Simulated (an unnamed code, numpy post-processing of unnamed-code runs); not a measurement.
# Pisarenko plot of n-type α-Ga₂O₃ at 600 K: slope, density-of-states mass and the onset of degeneracy

A plot of the Seebeck coefficient against the logarithm of the carrier density, the Pisarenko plot, is a common way to draw an effective mass from transport data. It is useful for α-Ga₂O₃, the corundum-structured polymorph (R-3c), which is measured less often than the monoclinic β phase. Here the plot is made from computed values at three dopings. What slope and what mass does it give, and how well does it predict |S| at two heavier dopings that were kept out of the fit?

The values come from the Boltzmann equation with a constant relaxation time, on PBEsol bands. The bands are rigid, the dopants fully ionised and phonon drag is left out. S is the mean of the diagonal of the tensor, and its negative sign is dropped. Starting structures of one or more of the runs came from the Materials Project.

| quantity | symbol | value | unit | origin |
| --- | --- | --- | --- | --- |
| temperature | $T$ | 600 | K | setting of the series |
| first withheld doping | $n_1^*$ | 1.0×10¹⁹ | cm⁻³ | setting of the series |
| second withheld doping | $n_2^*$ | 3.0×10¹⁹ | cm⁻³ | setting of the series |
| ∣S∣ at the lightest fitted doping, 1×10¹⁷ cm⁻³ | $∣S_0∣$ | 593.2 | µV/K | computed [1] |

[1] Computed: unnamed-code runs, post-processed, DFT PBEsol, scalar-relativistic, plane waves, norm-conserving pseudopotentials.

Constants: $k_B$ = 8.6173×10⁻⁵ eV/K; $m_0$ = 9.1094×10⁻³¹ kg; $h$ = 6.6261×10⁻³⁴ J s; $k_B$ = 1.3806×10⁻²³ J/K.

## A student's solution

I fit a straight line to |S| against $X=\ln(n/10^{18}\,\text{cm}^{-3})$.

Fitted rows, X = ln(n/10¹⁸ cm⁻³); u = X less its mean, w = |S| less its mean; the sums of the last two columns are S_xx and S_xy (computed: unnamed-code runs, post-processed, DFT PBEsol, scalar-relativistic, plane waves, norm-conserving pseudopotentials):

| n (cm⁻³) | X | ∣S∣ (µV/K) | u | w | u² | u·w |
| --- | --- | --- | --- | --- | --- | --- |
| 1×10¹⁷ | −2.303 | 593.2 | −1.9017 | 162.47 | 3.6165 | −308.97 |
| 1×10¹⁸ | 0.000 | 395.8 | 0.4013 | −34.93 | 0.1610 | −14.02 |
| 3×10¹⁸ | 1.099 | 303.2 | 1.5003 | −127.53 | 2.2509 | −191.33 |
| sum | −1.204 | 1292.2 |  |  | 6.0284 | −514.32 |
| mean | −0.4013 | 430.73 |  |  |  |  |

The slope and the intercept are

$$b=\frac{S_{xy}}{S_{xx}}=\frac{-514.32}{6.0284}=-85.32\ \mu\text{V/K},$$

$$a=\bar Y-b\bar X=430.73-(-85.32)(-0.4013)=396.49\ \mu\text{V/K}.$$

The natural unit is $k_B/e=8.6173\times10^{-5}\ \text{V/K}=86.17\ \mu\text{V/K}$. For a non-degenerate semiconductor $|S|=(k_B/e)[2-\ln(n/N)]$, so the lightest doping gives

$$N=10^{17}\exp\!\left(\frac{593.2}{86.17}-2\right)=1.322\times10^{19}\ \text{cm}^{-3}.$$

From $N=2(2\pi m_dk_BT/h^2)^{3/2}$, with $10^6$ to turn cm⁻³ into m⁻³,

$$m_d=\frac{(1.322\times10^{19}\times10^6/2)^{2/3}\,(6.6261\times10^{-34})^2}{2\pi\,(1.3806\times10^{-23})(600)}=0.326\,m_0 .$$

## The tutor's comments: the constant belongs to the scattering law

The fit is right; the mass is not. The 2 in the student's formula belongs to acoustic-phonon scattering, whereas these data were computed with a constant relaxation time.

In a parabolic band the conductivity per unit energy goes as (velocity)² × (density of states) × τ, which is $t^{3/2}$ for constant τ, with $t=\varepsilon/k_BT$. The size of the Seebeck coefficient is the mean energy of the carriers in the current, measured from the Fermi level and divided by $eT$:

$$|S|=\frac{k_B}{e}\left[\frac{\int t^{5/2}(-f')\,dt}{\int t^{3/2}(-f')\,dt}-\eta\right]=\frac{k_B}{e}\left[\frac{5}{3}\frac{F_{3/2}(\eta)}{F_{1/2}(\eta)}-\eta\right],$$

where $F_j(\eta)=\int_0^\infty t^j\,dt/(e^{t-\eta}+1)$ and the second form follows by parts. Far from degeneracy $-f'\propto e^{-t}$, the mean is 5/2 and $\eta=\ln(n/N)$. Acoustic phonons, with $\tau\propto t^{-1/2}$, would give 2, and ionised impurities, with $\tau\propto t^{3/2}$, would give 4.

The constant moves the line without tilting it, so the slope could not warn the student. A count of states could: with the same bands, the doping and the Fermi level fix N independently. The student's N is too large by $e^{1/2}$, and the mass therefore by $e^{1/3}$, about 1.4.

## The mass from the lightest doping

The intercept would also give N, but the limit law holds best at the lightest doping:

$$N=10^{17}\exp\!\left(\frac{593.2}{86.17}-\frac52\right)=8.02\times10^{18}\ \text{cm}^{-3},$$

$$m_d=\frac{h^2}{2\pi k_BT}\left(\frac N2\right)^{2/3}=\frac{(8.02\times10^{24}/2)^{2/3}(6.6261\times10^{-34})^2}{5.205\times10^{-20}}\ \text{kg}=0.234\,m_0 .$$

The last step divides by $m_0=9.1094\times10^{-31}$ kg. The conduction-band minimum is a single valley at the zone centre, so no valley factor has to be taken out. A count of states on the same bands gives about 0.23 $m_0$ at 300 K, which supports this value and rules out the student's. The same recipe applied to each fitted row gives:

Mass that the same recipe gives from each fitted row (a rise at the heaviest rows holds the degeneracy that the recipe omits) (arithmetic):

| n (cm⁻³) | m_d (m₀) |
| --- | --- |
| 1×10¹⁷ | 0.234 |
| 1×10¹⁸ | 0.235 |
| 3×10¹⁸ | 0.239 |

The residuals of the line are:

Residuals of the line, |S| less (intercept + slope × X) (arithmetic):

| X | ∣S∣ | line | residual |
| --- | --- | --- | --- |
| −2.303 | 593.2 | 592.98 | 0.22 |
| 0.000 | 395.8 | 396.49 | −0.69 |
| 1.099 | 303.2 | 302.72 | 0.48 |

With three rows and two fitted constants, the scatter is the root of the summed squared residuals divided by 1, $s=0.87\ \mu\text{V/K}$. Residuals of three points about a fitted line must alternate in sign, so the alternation proves nothing. The order +, −, + does say that the points curve upwards, and the next section gives the reason.

## The first effect of degeneracy

Let $x=n/N$. To next order $\eta=\ln x+x/\sqrt8$, and the first term in the bracket becomes $\frac52(1+x/2^{5/2})$. Hence

$$|S|=\frac{k_B}{e}\left[\frac52-\ln x+cx\right],\qquad c=\frac{5}{2^{7/2}}-\frac1{\sqrt8}=0.0884 .$$

This term accounts for the curvature. At the heaviest fitted doping it adds about 3 µV/K, and it raises the mass found by the simple recipe by about 2 %, as the table of masses shows.

At $1.0\times10^{19}$ cm⁻³ the line and the corrected form give

$$|S_1|_{\rm line}=396.49-85.32\ln 10=200.0\ \mu\text{V/K},$$

$$|S_1|_{\rm corr}=86.17\,(2.5-0.2206+0.1102)=205.9\ \mu\text{V/K}.$$

At $3.0\times10^{19}$ cm⁻³, $x_2=3.74$, and

$$|S_2|_{\rm line}=396.49-85.32\ln 30=106\ \mu\text{V/K},$$

$$|S_2|_{\rm corr}=86.17\,(2.5-\ln3.74+0.0884\times3.74)=130\ \mu\text{V/K}.$$

An expansion in small x has no right to be trusted at 3.74, so the full integrals are needed as a check. Solving $(2/\sqrt\pi)F_{1/2}(\eta)=3.74$ by root search, with the integral done by quadrature, gives $\eta_2=2.58$. There the integrals are:

Fermi integrals at that η (arithmetic):

| j | F_j(η) |
| --- | --- |
| 1/2 | 3.316 |
| 3/2 | 8.060 |

$$|S_2|_{\rm par}=86.17\left(\frac53\cdot\frac{8.060}{3.316}-2.58\right)=127\ \mu\text{V/K}.$$

| step | symbol | value | unit |
| --- | --- | --- | --- |
| slope | $b$ | −85.32 | µV/K |
| intercept, ∣S∣ at 10¹⁸ cm⁻³ on the line | $a$ | 396.49 | µV/K |
| scatter about the line | $s$ | 0.87 | µV/K |
| k_B/e | $k_B/e$ | 86.17 | µV/K |
| effective density of states from that row, where the limit law holds best | $N$ | 8.02×10¹⁸ | cm⁻³ |
| density-of-states mass, all valleys together | $m_d$ | 0.234 | m₀ |
| predicted ∣S∣ at the first withheld doping, fitted line | $∣S_1∣_{\rm line}$ | 200.0 | µV/K |
| the same with the degeneracy term | $∣S_1∣_{\rm corr}$ | 205.9 | µV/K |
| n/N at the second withheld doping | $x_2$ | 3.74 | – |
| predicted ∣S∣ there, fitted line | $∣S_2∣_{\rm line}$ | 106 | µV/K |
| the same with the degeneracy term | $∣S_2∣_{\rm corr}$ | 130 | µV/K |
| reduced Fermi level of a parabolic band there | $\eta_2$ | 2.58 | – |
| ∣S∣ of a parabolic band with the full integrals | $∣S_2∣_{\rm par}$ | 127 | µV/K |

## Against the full calculation

The references are the withheld members of the same computed series. They test the closed formulas, not the material.

| quantity | model | reference value | unit | model less reference |
| --- | --- | --- | --- | --- |
| ∣S∣ at 1×10¹⁹ cm⁻³, fitted line | 200.0 | 206.5 (a) | µV/K | −6.5 (−3.1 %) |
| the same, with the degeneracy term | 205.9 | 206.5 (a) | µV/K | −0.60 (−0.3 %) |
| ∣S∣ at 3×10¹⁹ cm⁻³, fitted line | 106 | 129 (a) | µV/K | −23.0 (−17.8 %) |
| the same, with the degeneracy term | 130 | 129 (a) | µV/K | +1.0 (+0.8 %) |
| the same, parabolic band with the full integrals | 127 | 129 (a) | µV/K | −2.0 (−1.6 %) |
| size of the slope: k_B/e against the fitted one | 86.17 | 85.32 (b) | µV/K | +0.85 (+1.0 %) |

(a) Full calculation of the withheld doping, by unnamed-code runs, post-processed, DFT PBEsol, scalar-relativistic, plane waves, norm-conserving pseudopotentials.

(b) The fit above.

The fitted slope is 1.0 % less steep than $k_B/e$. Degeneracy explains this: 3 µV/K gained over 3.4 units of $\ln n$ flattens the line by a little under 1 µV/K.

At the first withheld doping the correction removes nearly all of the line's miss. At the second, the line is 23 µV/K too low, and the full integrals recover 21 of these, so the failure is almost wholly degeneracy. The corrected form comes closest there, but by cancellation: cutting off the series adds 3 µV/K, while the parabolic band itself lies 2 µV/K below the reference. That small shortfall has the sign expected if the band grows heavier above its minimum. The full calculation shows such a trend: the mass read from the lightest doping rises by about 5 % between 300 and 900 K.

## Where the line and the mass stop being useful

Heavier members of the series show the end of the straight line:

Further members of the series, neither fitted nor withheld (lighter or heavier dopings) (computed: unnamed-code runs, post-processed, DFT PBEsol, scalar-relativistic, plane waves, norm-conserving pseudopotentials):

| n (cm⁻³) | ∣S∣ (µV/K) |
| --- | --- |
| 1×10²⁰ | 67.5 |
| 3×10²⁰ | 35.5 |

The fitted line reaches zero near $1\times10^{20}$ cm⁻³, where the full calculation still gives 67.5 µV/K. A parabolic band never reaches zero. For large η the integrals give $|S|\to(k_B/e)\,\pi^2/(2\eta)$ with $\eta\propto n^{2/3}$, so |S| falls as $n^{-2/3}$.

For a real sample, two doubts outweigh the small misses of the corrected form. Semi-local functionals such as PBEsol tend to make the conduction band of such an oxide too light. Non-degenerate |S| changes by $\frac32(k_B/e)$ per unit of $\ln m_d$, so each 10 % by which the mass is too small would make |S| roughly 14 µV/K too low. The scattering law matters more: replacing 5/2 by 2 lowers |S| by about 40 µV/K, and replacing it by 4 raises it by about 130 µV/K.

## Rule of thumb

In a single, nearly parabolic band, |S| falls by about 200 µV/K per decade of doping as long as it stays above roughly 300 µV/K. Between there and about 200 µV/K, where n is close to N, the term $cx$ should be added; below that, the full Fermi integrals are needed. The value of c holds for a constant relaxation time, and a mass read from the plot is only as good as the scattering law assumed.

Wall times in the study that this comes from, which may hold more runs than are used here (unnamed code, PBEsol, Ga2O3, 10 atoms, k-mesh 6×6×6), all on 4 threads of Intel Xeon at 2.50GHz (Skylake/Cascade Lake), shared host:

| run | cutoff | dense mesh | wall time |
| --- | --- | --- | --- |
| relaxation of atoms | 420 eV | – | 28 s |
| SCF | 1142.9 eV | – | 23 s |
| SCF, dense-mesh levels and bands, from a saved state | 1142.9 eV | 12×12×12 | 96 s |

Each time is that of one step. Some steps read the files of earlier runs, which need not all be listed here.
